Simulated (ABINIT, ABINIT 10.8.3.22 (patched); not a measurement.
## How the form of the self-energy moves the gap of TlBr (Pm-3m)

How much does the gap of TlBr (Pm-3m) depend on the approximation to the self-energy?

Main program and level: ABINIT 10.8.3.22 (patched build); PBE and many-body steps on it, plane waves.

This is a report of a sequence of runs, with most program output left out.

## 1. The structure

The structure is cubic, space group Pm-3m (No. 221). The conventional cell has a = 3.980 Å, b = 3.980 Å, c = 3.980 Å, α = 90.00°, β = 90.00°, γ = 90.00°. Nearest to Tl lie 8 Br at 3.45 Å. Nearest to Br lie 8 Tl at 3.45 Å. Farther neighbours and most contacts between anions are not listed.

Structure file:

```cif
data_structure
_symmetry_space_group_name_H-M 'Pm-3m'
_symmetry_Int_Tables_number 221
_cell_length_a 3.9800
_cell_length_b 3.9800
_cell_length_c 3.9800
_cell_angle_alpha 90.000
_cell_angle_beta 90.000
_cell_angle_gamma 90.000
_cell_volume 63.04
loop_
_atom_site_label
_atom_site_type_symbol
_atom_site_symmetry_multiplicity
_atom_site_Wyckoff_symbol
_atom_site_fract_x
_atom_site_fract_y
_atom_site_fract_z
_atom_site_occupancy
Tl1 Tl 1 a 0.00000 0.00000 0.00000 1
Br1 Br 1 b 0.50000 0.50000 0.50000 1
```

The cell and positions come from the Crystallography Open Database and are kept as given unless a step says otherwise. Spin-orbit coupling is left out unless a step names it.

## 2. Empty states on the mesh, 2×2×2 mesh, 61 bands

This step: ABINIT 10.8.3.22 (patched build); DFT, PBE, plane waves, norm-conserving pseudopotentials.

The sums over transitions need many empty states on a uniform mesh; this step solves for them.

File run.abi:

```
acell 3*1.0 Angstrom
rprim 
  3.980000000000 0.000000000000 0.000000000000
  0.000000000000 3.980000000000 0.000000000000
  0.000000000000 0.000000000000 3.980000000000
ntypat 2
znucl 81 35
natom 2
typat 1 2
xred 
  0.000000000000 0.000000000000 0.000000000000
  0.500000000000 0.500000000000 0.500000000000
pp_dirpath "pseudos"
pseudos "Tl.upf, Br.upf"
ecut 27
ngkpt 2 2 2
nshiftk 1
shiftk 0 0 0
kptopt 1
chksymbreak 0
iscf -2
irdden 1
istwfk *1
nband 61
nbdbuf 4
tolwfr 1e-09
nstep 60
prtvol 0
indata_prefix "in"
outdata_prefix "out"
tmpdata_prefix "tmp"
```

The run is started by

```bash
$ abinit run.abi > log
```

Elapsed: 13 s, on 1 MPI rank of Arm Neoverse V2, shared host; peak memory 0.07 GiB.

Numbers from this step:

* gap: 1.863 eV
* k of the valence top: 0.5, 0, 0
* k of the conduction bottom: 0.5, 0, 0
* least direct gap: 1.863 eV
* k points computed: 4
* lowest point of the top converged band, above the valence top: 41.92 eV

On this mesh the gap is 1.863 eV.

The density comes from a self-consistent run that is not shown.

## 3. Screening, 2×2×2 mesh, 57 bands, screening to 122.5 eV

The RPA dielectric matrix is built and inverted for each q.

This step: RPA screening on PBE, plane waves, norm-conserving pseudopotentials.

run.abi, as its differences from that of step 2:

```diff
@@ -20,10 +20,11 @@
 chksymbreak 0
-iscf -2
-irdden 1
 istwfk *1
-nband 61
-nbdbuf 4
-tolwfr 1e-09
-nstep 60
-prtvol 0
+occopt 1
+irdwfk 1
+optdriver 3
+nband 57
+ecuteps 4.5
+inclvkb 2
+awtr 1
+symchi 1
 indata_prefix "in"
```

The run is started by

```bash
$ abinit run.abi > log
```

Wall time 4.8 s (1 MPI rank); peak memory 0.13 GiB.

Numbers from this step:

| Item | Value |
| --- | --- |
| ε∞ with local fields, on this mesh, along the program's q direction | 15.98 |
| the same without local fields | 18.18 |
| plasma frequency | 20.91 eV |
| plane waves in the screening matrix | 179 |

Local fields lower ε∞ by 12 %. On a Γ-centred mesh this coarse the value itself is usually too large, while a short band sum pulls it down.

## 4. G0W0, Godby-Needs plasmon pole

The self-energy is evaluated for the states that the input lists, and the levels follow from it, in one-shot runs by the linearised quasiparticle equation.

This step: G0W0 on PBE, plane waves, norm-conserving pseudopotentials.

run.abi, as its differences from that of step 3:

```diff
@@ -23,8 +23,17 @@
 irdwfk 1
-optdriver 3
+optdriver 4
 nband 57
+gwcalctyp 0
+ecutsigx 27
+symsigma 1
+nkptgw 2
+kptgw 
+  0.5000000000 0.0000000000 0.0000000000
+  0.0000000000 0.0000000000 0.0000000000
+bdgw 
+  8 13
+  8 12
 ecuteps 4.5
-inclvkb 2
-awtr 1
-symchi 1
+irdscr 1
+ppmodel 1
 indata_prefix "in"
```

The run is started by

```bash
$ abinit run.abi > log
```

The job ended after 6 s (1 MPI rank; peak memory 0.14 GiB).

Numbers from this step:

* G0W0 gap on the points computed: 2.362 eV
* starting gap on the mesh: 1.863 eV
* k of the valence top: 0.5, 0, 0
* k of the conduction bottom: 0.5, 0, 0
* Z at the valence top: 0.792
* Z at the conduction bottom: 0.815
* least direct G0W0 gap on the computed points: 2.362 eV

The gap on the mesh goes from 1.86 eV to 2.36 eV, a correction of +0.50 eV.

## 5. G0W0, Hybertsen-Louie plasmon pole

run.abi, as its differences from that of step 4:

```diff
@@ -37,3 +37,3 @@
 irdscr 1
-ppmodel 1
+ppmodel 2
 indata_prefix "in"
```

The run is started by

```bash
$ abinit run.abi > log
```

The job ended after 5.8 s (1 MPI rank; peak memory 0.14 GiB).

Numbers from this step:

```yaml
g0w0_gap_on_the_points_computed: 2.361 eV
starting_gap_on_the_mesh: 1.863 eV
k_of_the_valence_top: 0.5, 0, 0
k_of_the_conduction_bottom: 0.5, 0, 0
z_at_the_valence_top: 0.83
z_at_the_conduction_bottom: 0.842
least_direct_g0w0_gap_on_the_computed_points: 2.361 eV
```

Against G0W0 in ABINIT (2×2×2 mesh, 57 bands, screening to 122.5 eV, Godby-Needs plasmon pole), the gap moves by −0.001 eV.

## 6. G0W0, von der Linden-Horsch plasmon pole

run.abi, as its differences from that of step 5:

```diff
@@ -37,3 +37,3 @@
 irdscr 1
-ppmodel 2
+ppmodel 3
 indata_prefix "in"
```

The run is started by

```bash
$ abinit run.abi > log
```

Run time: 3.4 s. Hardware: 1 MPI rank; peak memory 0.14 GiB.

Numbers from this step:

```
G0W0 gap on the points computed              : 2.363 eV
starting gap on the mesh                     : 1.863 eV
k of the valence top                         : 0.5, 0, 0
k of the conduction bottom                   : 0.5, 0, 0
least direct G0W0 gap on the computed points : 2.363 eV
```

Against G0W0 in ABINIT (2×2×2 mesh, 57 bands, screening to 122.5 eV, Godby-Needs plasmon pole), the gap moves by +0.001 eV.

## 7. G0W0, Engel-Farid plasmon pole

run.abi, as its differences from that of step 6:

```diff
@@ -37,3 +37,3 @@
 irdscr 1
-ppmodel 3
+ppmodel 4
 indata_prefix "in"
```

The run is started by

```bash
$ abinit run.abi > log
```

Elapsed: 3.3 s, on 1 MPI rank; peak memory 0.14 GiB.

Numbers from this step:

| Quantity | Value |
| --- | --- |
| G0W0 gap on the points computed | 2.389 eV |
| starting gap on the mesh | 1.863 eV |
| k of the valence top | 0.5, 0, 0 |
| k of the conduction bottom | 0.5, 0, 0 |
| least direct G0W0 gap on the computed points | 2.389 eV |

Against G0W0 in ABINIT (2×2×2 mesh, 57 bands, screening to 122.5 eV, Godby-Needs plasmon pole), the gap moves by +0.027 eV.

## 8. One-shot SEX

This step: one-shot SEX on PBE, plane waves, norm-conserving pseudopotentials.

run.abi, as its differences from that of step 7:

```diff
@@ -25,3 +25,3 @@
 nband 57
-gwcalctyp 0
+gwcalctyp 6
 ecutsigx 27
@@ -37,3 +37,2 @@
 irdscr 1
-ppmodel 4
 indata_prefix "in"
```

The run is started by

```bash
$ abinit run.abi > log
```

The job ended after 2 s (1 MPI rank; peak memory 0.12 GiB).

Numbers from this step:

```yaml
quasiparticle_gap_on_the_points_computed: 1.327 eV
starting_gap_on_the_mesh: 1.863 eV
k_of_the_valence_top: 0.5, 0, 0
k_of_the_conduction_bottom: 0.5, 0, 0
least_direct_quasiparticle_gap_on_the_computed_points: 1.327 eV
```

Against G0W0 in ABINIT (2×2×2 mesh, 57 bands, screening to 122.5 eV, Godby-Needs plasmon pole), the gap moves by −1.035 eV.

## 9. One-shot COHSEX

This step: one-shot COHSEX on PBE, plane waves, norm-conserving pseudopotentials.

run.abi, as its differences from that of step 8:

```diff
@@ -25,3 +25,3 @@
 nband 57
-gwcalctyp 6
+gwcalctyp 7
 ecutsigx 27
```

The run is started by

```bash
$ abinit run.abi > log
```

It took 2.1 s on 1 MPI rank; peak memory 0.12 GiB.

This step gave:

```
quasiparticle gap on the points computed              : 3.408 eV
starting gap on the mesh                              : 1.863 eV
k of the valence top                                  : 0.5, 0, 0
k of the conduction bottom                            : 0.5, 0, 0
least direct quasiparticle gap on the computed points : 3.408 eV
```

Against G0W0 in ABINIT (2×2×2 mesh, 57 bands, screening to 122.5 eV, Godby-Needs plasmon pole), the gap moves by +1.046 eV.

## 10. One-shot Hartree-Fock

This step: one-shot Hartree-Fock on PBE, plane waves, norm-conserving pseudopotentials.

run.abi, as its differences from that of step 9:

```diff
@@ -24,4 +24,4 @@
 optdriver 4
-nband 57
-gwcalctyp 7
+nband 14
+gwcalctyp 5
 ecutsigx 27
@@ -35,4 +35,4 @@
   8 12
-ecuteps 4.5
-irdscr 1
+ixc_sigma 40
+fftgw 31
 indata_prefix "in"
```

The run is started by

```bash
$ abinit run.abi > log
```

Wall time 1.9 s (1 MPI rank); peak memory 0.11 GiB.

Numbers from this step:

```
quasiparticle gap on the points computed              : 7.687 eV
starting gap on the mesh                              : 1.863 eV
k of the valence top                                  : 0.5, 0, 0
k of the conduction bottom                            : 0.5, 0, 0
least direct quasiparticle gap on the computed points : 7.687 eV
```

Against G0W0 in ABINIT (2×2×2 mesh, 57 bands, screening to 122.5 eV, Godby-Needs plasmon pole), the gap moves by +5.325 eV.

## 11. Screening, 2×2×2 mesh, 57 bands, screening to 122.5 eV

This step: RPA screening on PBE, plane waves, norm-conserving pseudopotentials.

run.abi, as its differences from that of step 10:

```diff
@@ -23,16 +23,14 @@
 irdwfk 1
-optdriver 4
-nband 14
-gwcalctyp 5
-ecutsigx 27
-symsigma 1
-nkptgw 2
-kptgw 
-  0.5000000000 0.0000000000 0.0000000000
-  0.0000000000 0.0000000000 0.0000000000
-bdgw 
-  8 13
-  8 12
-ixc_sigma 40
-fftgw 31
+optdriver 3
+nband 57
+ecuteps 4.5
+inclvkb 2
+awtr 1
+symchi 1
+gwcalctyp 2
+nfreqre 16
+freqremax 40 eV
+nfreqim 8
+spmeth 1
+nomegasf 120
 indata_prefix "in"
```

The run is started by

```bash
$ abinit run.abi > log
```

Wall time 6 s (1 MPI rank); peak memory 0.2 GiB.

Numbers from this step:

- ε∞ with local fields, on this mesh, along the program's q direction: 16.12
- the same without local fields: 18.35
- plasma frequency: 20.91 eV
- plane waves in the screening matrix: 179

## 12. G0W0, contour deformation

This step: G0W0 on PBE, plane waves, norm-conserving pseudopotentials.

run.abi, as its differences from that of step 11:

```diff
@@ -23,14 +23,16 @@
 irdwfk 1
-optdriver 3
+optdriver 4
 nband 57
+gwcalctyp 2
+ecutsigx 27
+symsigma 1
+nkptgw 2
+kptgw 
+  0.5000000000 0.0000000000 0.0000000000
+  0.0000000000 0.0000000000 0.0000000000
+bdgw 
+  8 13
+  8 12
 ecuteps 4.5
-inclvkb 2
-awtr 1
-symchi 1
-gwcalctyp 2
-nfreqre 16
-freqremax 40 eV
-nfreqim 8
-spmeth 1
-nomegasf 120
+irdscr 1
 indata_prefix "in"
```

The run is started by

```bash
$ abinit run.abi > log
```

It took 4.1 s on 1 MPI rank; peak memory 0.19 GiB.

This step gave:

```
G0W0 gap on the points computed              : 2.383 eV
starting gap on the mesh                     : 1.863 eV
k of the valence top                         : 0.5, 0, 0
k of the conduction bottom                   : 0.5, 0, 0
least direct G0W0 gap on the computed points : 2.383 eV
```

Against G0W0 in ABINIT (2×2×2 mesh, 57 bands, screening to 122.5 eV, Godby-Needs plasmon pole), the gap moves by +0.021 eV.

## 13. Screening, 2×2×2 mesh, 57 bands, screening to 122.5 eV

This step: RPA screening on PBE, plane waves, norm-conserving pseudopotentials.

run.abi, as its differences from that of step 12:

```diff
@@ -23,16 +23,11 @@
 irdwfk 1
-optdriver 4
+optdriver 3
 nband 57
-gwcalctyp 2
-ecutsigx 27
-symsigma 1
-nkptgw 2
-kptgw 
-  0.5000000000 0.0000000000 0.0000000000
-  0.0000000000 0.0000000000 0.0000000000
-bdgw 
-  8 13
-  8 12
 ecuteps 4.5
-irdscr 1
+inclvkb 2
+awtr 1
+symchi 1
+gwcalctyp 1
+nfreqre 0
+nfreqim 16
 indata_prefix "in"
```

The run is started by

```bash
$ abinit run.abi > log
```

It took 7.8 s on 1 MPI rank; peak memory 0.14 GiB.

This step gave:

```
ε∞ with local fields, on this mesh, along the program's q direction : 15.98
the same without local fields                                       : 18.18
plasma frequency                                                    : 20.91 eV
plane waves in the screening matrix                                 : 179
```

## 14. G0W0, analytic continuation

This step: G0W0 on PBE, plane waves, norm-conserving pseudopotentials.

run.abi, as its differences from that of step 13:

```diff
@@ -23,11 +23,18 @@
 irdwfk 1
-optdriver 3
+optdriver 4
 nband 57
+gwcalctyp 1
+ecutsigx 27
+symsigma 1
+nkptgw 2
+kptgw 
+  0.5000000000 0.0000000000 0.0000000000
+  0.0000000000 0.0000000000 0.0000000000
+bdgw 
+  8 13
+  8 12
 ecuteps 4.5
-inclvkb 2
-awtr 1
-symchi 1
-gwcalctyp 1
-nfreqre 0
-nfreqim 16
+irdscr 1
+nomegasi 12
+omegasimax 25 eV
 indata_prefix "in"
```

The run is started by

```bash
$ abinit run.abi > log
```

Elapsed: 5.9 s, on 1 MPI rank; peak memory 0.18 GiB.

Numbers from this step:

| Item | Value |
| --- | --- |
| G0W0 gap on the points computed | 2.313 eV |
| starting gap on the mesh | 1.863 eV |
| k of the valence top | 0.5, 0, 0 |
| k of the conduction bottom | 0.5, 0, 0 |
| least direct G0W0 gap on the computed points | 2.313 eV |

Against G0W0 in ABINIT (2×2×2 mesh, 57 bands, screening to 122.5 eV, Godby-Needs plasmon pole), the gap moves by −0.049 eV.

## 15. Side by side

Times are wall times on 1 MPI rank of Arm Neoverse V2, shared host, good to a factor of about two. A run's time includes the screening step that it read.

```
                                     run   mesh  bands  screening cutoff (eV)  DFT gap (eV)  gap on the mesh (eV)  direct (eV)  ε∞ used   time
          G0W0, Godby-Needs plasmon pole  2×2×2     57                  122.5         1.863                 2.362        2.362    15.98   11 s
      G0W0, Hybertsen-Louie plasmon pole  2×2×2     57                  122.5         1.863                 2.361        2.361    15.98   11 s
G0W0, von der Linden-Horsch plasmon pole  2×2×2     57                  122.5         1.863                 2.363        2.363    15.98  8.2 s
          G0W0, Engel-Farid plasmon pole  2×2×2     57                  122.5         1.863                 2.389        2.389    15.98  8.1 s
                            one-shot SEX  2×2×2     57                  122.5         1.863                 1.327        1.327    15.98  6.9 s
                         one-shot COHSEX  2×2×2     57                  122.5         1.863                 3.408        3.408    15.98  6.9 s
                   one-shot Hartree-Fock  2×2×2      -                      -         1.863                 7.687        7.687        -  1.9 s
               G0W0, contour deformation  2×2×2     57                  122.5         1.863                 2.383        2.383    16.12   10 s
             G0W0, analytic continuation  2×2×2     57                  122.5         1.863                 2.313        2.313    15.98   14 s
```

## 16. Results

| Property | Result |
| --- | --- |
| G0W0, Godby-Needs plasmon pole | 2.362 eV |
| G0W0, Hybertsen-Louie plasmon pole | 2.361 eV |
| G0W0, von der Linden-Horsch plasmon pole | 2.363 eV |
| G0W0, Engel-Farid plasmon pole | 2.389 eV |
| one-shot SEX | 1.327 eV |
| one-shot COHSEX | 3.408 eV |
| one-shot Hartree-Fock | 7.687 eV |
| G0W0, contour deformation | 2.383 eV |
| G0W0, analytic continuation | 2.313 eV |
| known limits | not at the basis limit; exchange with frozen shells missing; no spin-orbit coupling; coarse k mesh |

G0W0, Hybertsen-Louie plasmon pole: no change against G0W0, Godby-Needs plasmon pole. G0W0, von der Linden-Horsch plasmon pole: no change against G0W0, Godby-Needs plasmon pole. G0W0, Engel-Farid plasmon pole: +0.027 eV against G0W0, Godby-Needs plasmon pole. One-shot SEX: −1.035 eV against G0W0, Godby-Needs plasmon pole. One-shot COHSEX: +1.046 eV against G0W0, Godby-Needs plasmon pole. One-shot Hartree-Fock: +5.325 eV against G0W0, Godby-Needs plasmon pole. G0W0, contour deformation: +0.021 eV against G0W0, Godby-Needs plasmon pole. G0W0, analytic continuation: −0.049 eV against G0W0, Godby-Needs plasmon pole. Bare exchange alone opens the gap to 7.69 eV; against G0W0, correlation takes back 5.33 eV. Static COHSEX lies above G0W0: it lacks the factor Z and overstates the Coulomb hole of the filled states. Bands and cutoff are finite, so the gap is not at the basis limit. The miss can reach some tenths of an eV and take either sign; the mesh is an error of its own. In the G0W0 runs levels were corrected at 2 k points alone, so a gap called «on the mesh» is the least over those, and an edge elsewhere would be missed. The 2×2×2 mesh is coarse for this cell, which bears on the long-range parts of exchange and screening. Where an edge is built on 6p states of lead, bismuth or thallium, scalar-relativistic gaps usually stand too wide, by a few tenths to over one eV. The norm-conserving file of at least one element keeps a d shell over frozen s and p shells of the same row. Exchange with those shells is missing from the self-energy, an error of 0.3 to 0.9 eV in cases checked, whose sign depends on which edge lies on those atoms. The many-body steps are scalar-relativistic: spin-orbit coupling is not in them.

[Paths, hosts, dates, memory and timing lines, banners, echoed tables and standing remarks are left out of the program output.]

[Logs are printed without paths, hosts, clocks, repeated set-up lines and the standing remarks that a program may print on its own settings, such as how far it seeks lower states.]

[Runs of the session that timed out or met a known fault of the program may be left out.]

[Hosts, paths, dates, database ids (printed as entryN), source tags and the programs' standing remarks are cut or masked in the printed files.]

[G0W0 gaps are taken among the corrected bands and points alone; a level outside them can change the order at an edge.]

[Where the unnamed code stands beside ABINIT at settings called matched, ABINIT's density can come from a denser mesh and the files from another edition; pairs whose starting gaps differed by over 0.03 eV were left out, so agreement reads better than it is.]
